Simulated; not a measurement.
## Si3N4 (P6_3/m): G0W0 levels on several kinds of atomic data

How far do the atomic datasets move the G0W0 levels of Si3N4 (P6_3/m)?

Method: G0W0 on PBE, plane waves, several kinds of atomic data.

Most raw output is cut from this account.

### Step 1. Set-up

The structure is hexagonal, space group P6_3/m (No. 176). Conventional cell: a = 7.604 Å, b = 7.604 Å, c = 2.906 Å, α = 90.00°, β = 90.00°, γ = 120.00°. Si has 4 N at 1.73 to 1.74 Å nearest. Nearest to N lie 3 Si at 1.74 Å. N has 3 Si at 1.73 Å nearest. Farther neighbours and most contacts between anions are not listed.

Structure file:

```
Si N
1.0
     7.60440    0.00000    0.00000
    -3.80220    6.58560    0.00000
     0.00000    0.00000    2.90630
Si N
6 8
Direct
  0.76848 0.17456 0.25000
  0.59392 0.76848 0.75000
  0.82544 0.59392 0.25000
  0.23152 0.82544 0.75000
  0.40608 0.23152 0.25000
  0.17456 0.40608 0.75000
  0.03050 0.33024 0.25000
  0.70026 0.03050 0.75000
  0.66976 0.70026 0.25000
  0.96950 0.66976 0.75000
  0.29974 0.96950 0.25000
  0.33024 0.29974 0.75000
  0.66667 0.33333 0.25000
  0.33333 0.66667 0.75000
```

The cell and positions come from the Crystallography Open Database and are kept as given unless a step says otherwise.

### Step 2. PAW set soft_1 data

Now the one-shot GW correction: screening in the RPA, then the self-energy of the levels asked for. This step takes PAW set soft_1 files.

This step: G0W0 on PBE, plane waves, PAW; PAW set soft_1.

Input file input.yaml:

```yaml
crystal:
  lattice:
    - [7.6044, 0.0, 0.0]
    - [-3.8022, 6.5856035805, 0.0]
    - [0.0, 0.0, 2.9063]
  atoms:
    - { symbol: Si, position: [0.768477, 0.174557, 0.25] }
    - { symbol: Si, position: [0.59392, 0.768477, 0.75] }
    - { symbol: Si, position: [0.825443, 0.59392, 0.25] }
    - { symbol: Si, position: [0.231523, 0.825443, 0.75] }
    - { symbol: Si, position: [0.40608, 0.231523, 0.25] }
    - { symbol: Si, position: [0.174557, 0.40608, 0.75] }
    - { symbol: "N", position: [0.0305, 0.33024, 0.25] }
    - { symbol: "N", position: [0.70026, 0.0305, 0.75] }
    - { symbol: "N", position: [0.66976, 0.70026, 0.25] }
    - { symbol: "N", position: [0.9695, 0.66976, 0.75] }
    - { symbol: "N", position: [0.29974, 0.9695, 0.25] }
    - { symbol: "N", position: [0.33024, 0.29974, 0.75] }
    - { symbol: "N", position: [0.6666666667, 0.3333333333, 0.25] }
    - { symbol: "N", position: [0.3333333333, 0.6666666667, 0.75] }
kpoints:
  mp_grid: { grid: [3, 3, 4] }
hamiltonian:
  xc: pbe
  pseudopotentials: { kind: paw, paw: { folder: soft_1 } }
scf:
  occupations: { method: fixed }
gw:
  n_empty_bands: 607
  ecut_chi: 150.0
  qp_bands: [v6, c3]
  qp_kpoints: [[0, 0, 0]]
  screening: { model: contour_deformation }
```

On the command line:

```console
$ dft run input.yaml --threads 2 --pin off --max-ram 92160MiB --backend cuda --events-out ev --progress --plain --runs-dir out --devices 1 --max-vram 13GiB
```

The job ended after 16 s (1 × NVIDIA H100 80GB HBM3 (shared by 6 runs) with 2 threads of AMD EPYC 7R13 (Zen 3), shared host; peak memory 1.5 GiB).

This step gave:

```
bands summed                                 : 639
RPA ε∞ on this mesh (eigenvalues)            : 3.994, 3.994, 4.262
plane waves in the screening matrix          : 611
q-points in the mesh                         : 36
least direct G0W0 gap on the computed points : 6.285 eV
```

### Step 3. Hard PAW data

This step: G0W0 on PBE, plane waves, PAW.

Changes to input.yaml since step 2:

```diff
@@ -24,3 +24,3 @@
   xc: pbe
-  pseudopotentials: { kind: paw, paw: { folder: soft_1 } }
+  pseudopotentials: { kind: paw, source: dft }
 scf:
```

The job ended after 20 s (1 × NVIDIA H100 80GB HBM3 (shared by 6 runs) with 2 threads; peak memory 2.2 GiB; 29 s of CPU time).

Numbers from this step:

- bands summed: 639
- RPA ε∞ on this mesh (eigenvalues): 3.990, 3.990, 4.259
- plane waves in the screening matrix: 611
- q-points in the mesh: 36
- least direct G0W0 gap on the computed points: 6.307 eV

### Step 4. Norm-conserving data

This step: G0W0 on PBE, plane waves, norm-conserving pseudopotentials.

Changes to input.yaml since step 3:

```diff
@@ -24,3 +24,3 @@
   xc: pbe
-  pseudopotentials: { kind: paw, source: dft }
+  pseudopotentials: { kind: nc }
 scf:
```

Run time: 28 s. Hardware: 1 × NVIDIA H100 80GB HBM3 (shared by 6 runs) with 2 threads; peak memory 3 GiB.

This step gave:

* bands summed: 639
* RPA ε∞ on this mesh (eigenvalues): 4.000, 4.000, 4.271
* plane waves in the screening matrix: 611
* least direct G0W0 gap on the computed points: 6.284 eV

### Step 5. All-electron data

This step: G0W0 on PBE, plane waves, all-electron datasets made for the crystal.

Changes to input.yaml since step 4:

```diff
@@ -24,3 +24,3 @@
   xc: pbe
-  pseudopotentials: { kind: nc }
+  pseudopotentials: { kind: all_electron }
 scf:
```

It took 2 min on 1 × NVIDIA H100 80GB HBM3 (shared by 6 runs) with 2 threads; peak memory 8.1 GiB.

Numbers from this step:

```
bands summed                                 : 677
RPA ε∞ on this mesh (eigenvalues)            : 4.015, 4.015, 4.285
plane waves in the screening matrix          : 611
least direct G0W0 gap on the computed points : 6.233 eV
```

### Step 6. The levels at Γ

PBE levels at Γ, in eV from the top filled level at Γ, which need not be the valence top:

```tsv
band	PAW set soft_1	hard PAW	norm-conserving	all-electron
v6	-1.350	-1.353	-1.354	-1.351
v5	-1.093	-1.096	-1.095	-1.093
v4	-1.093	-1.096	-1.095	-1.093
v3	-0.265	-0.265	-0.266	-0.265
v2	-0.207	-0.207	-0.208	-0.203
v1	0.000	0.000	0.000	0.000
c1	4.518	4.511	4.499	4.516
c2	4.934	4.943	4.937	4.950
c3	5.089	5.085	5.073	5.090
```

G0W0 levels at Γ, in eV from the top filled level at Γ, which need not be the valence top:

```tsv
band	PAW set soft_1	hard PAW	norm-conserving	all-electron
v6	-1.424	-1.413	-1.427	-1.427
v5	-1.163	-1.162	-1.163	-1.163
v4	-1.163	-1.162	-1.163	-1.163
v3	-0.294	-0.297	-0.294	-0.294
v2	-0.205	-0.218	-0.205	-0.199
v1	0.000	0.000	0.000	0.000
c1	6.285	6.307	6.284	6.233
c2	6.560	6.567	6.581	6.562
c3	6.937	6.951	6.938	6.893
```

Times are wall times on 1 × NVIDIA H100 80GB HBM3 (shared by 6 runs) with 2 threads of AMD EPYC 7R13 (Zen 3), shared host, good to a factor of about two.

```tsv
data	cutoff (eV)	plane waves	electrons	time	host memory (GiB)
PAW set soft_1	420	2823	64.0	16 s	1.5
hard PAW	870	8425	64.0	20 s	2.2
norm-conserving	1240	14549	64.0	28 s	3.0
all-electron	2640	44821	140.0	2 min	8.1
```

### Step 7. Outcome

- PAW set soft_1: direct gap at Γ 6.29 eV (start 4.52 eV)
- hard PAW: direct gap at Γ 6.31 eV (start 4.51 eV)
- norm-conserving: direct gap at Γ 6.28 eV (start 4.50 eV)
- all-electron: direct gap at Γ 6.23 eV (start 4.52 eV)
- settings: 3×3×4 mesh, 607 empty bands, screening to 150 eV

**Reading.** Against the all-electron run, the direct G0W0 gap at Γ differs by +0.05 eV (PAW set soft_1), +0.07 eV (hard PAW) and +0.05 eV (norm-conserving), and the starting gap by +0.002, −0.01 and −0.02 eV. The largest difference in any level is +0.07 eV, for c1 on hard PAW data. All runs share mesh, empty bands and screening cutoff, which are modest; harder data converge more slowly in bands, so part of the differences is basis error.

[Paths, hosts, dates, memory and timing lines, banners, echoed tables and standing remarks are left out of the program output.]

[Logs are printed without paths, hosts, clocks, repeated set-up lines and the standing remarks that a program may print on its own settings, such as how far it seeks lower states.]

[Runs of the session that timed out or met a known fault of the program may be left out.]

[Cells called generated may have been cut or substituted from an entry of the Crystallography Open Database or the Materials Project.]

[Hosts, paths, dates, database ids (printed as entryN), source tags and the programs' standing remarks are cut or masked in the printed files.]
